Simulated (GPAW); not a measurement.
Planning a run of GPAW 26.7.0 on PbI2 (P-3m1). The input:

```python
import json
import numpy as np
from gpaw.mpi import world
from gpaw.response.g0w0 import G0W0

gw = G0W0('full.gpw',
    filename='gw',
    kpts=[0, 1],
    bands=(12, 16),
    ecut=65,
    nbands=149,
    integrate_gamma='WS',
    ppa=True)
gw.calculate()
res = {mode: {k: v for k, v in r.items() if k != 'sigma_eskwn'}
       for mode, r in gw.all_results.items()}

if world.rank == 0:
    with open('result.json', 'w') as f:
        json.dump(res, f, default=lambda x: x.tolist())
```

```sh
mpirun -n 4 gpaw python run.py
```

The stored states that it reads are on a 3×3×2 mesh. It takes space group P-3m1 (No. 164, trigonal). Conventional cell: a = 4.555 Å, b = 4.555 Å, c = 6.977 Å, α = 90.00°, β = 90.00°, γ = 120.00°. Nearest to Pb lie 6 I at 3.21 Å. I has 3 Pb at 3.21 Å nearest. Farther neighbours and most contacts between anions are not listed.

Q: Estimate wall time and host memory on 4 MPI ranks of Arm Neoverse V2, shared host.

It took 19 s; on shared hardware allow 9.5 s to 38 s. Peak host memory was 1.2 GiB.

The screening grows as filled bands × empty bands × pairs of k points, times the square of the screening basis for the matrix.

[Paths, hosts, dates, memory and timing lines, banners, echoed tables and standing remarks are left out of the program output.]

[Logs are printed without paths, hosts, clocks, repeated set-up lines and the standing remarks that a program may print on its own settings, such as how far it seeks lower states.]

[Runs of the session that timed out or met a known fault of the program may be left out.]

[Hosts, paths, dates, database ids (printed as entryN), source tags and the programs' standing remarks are cut or masked in the printed files.]
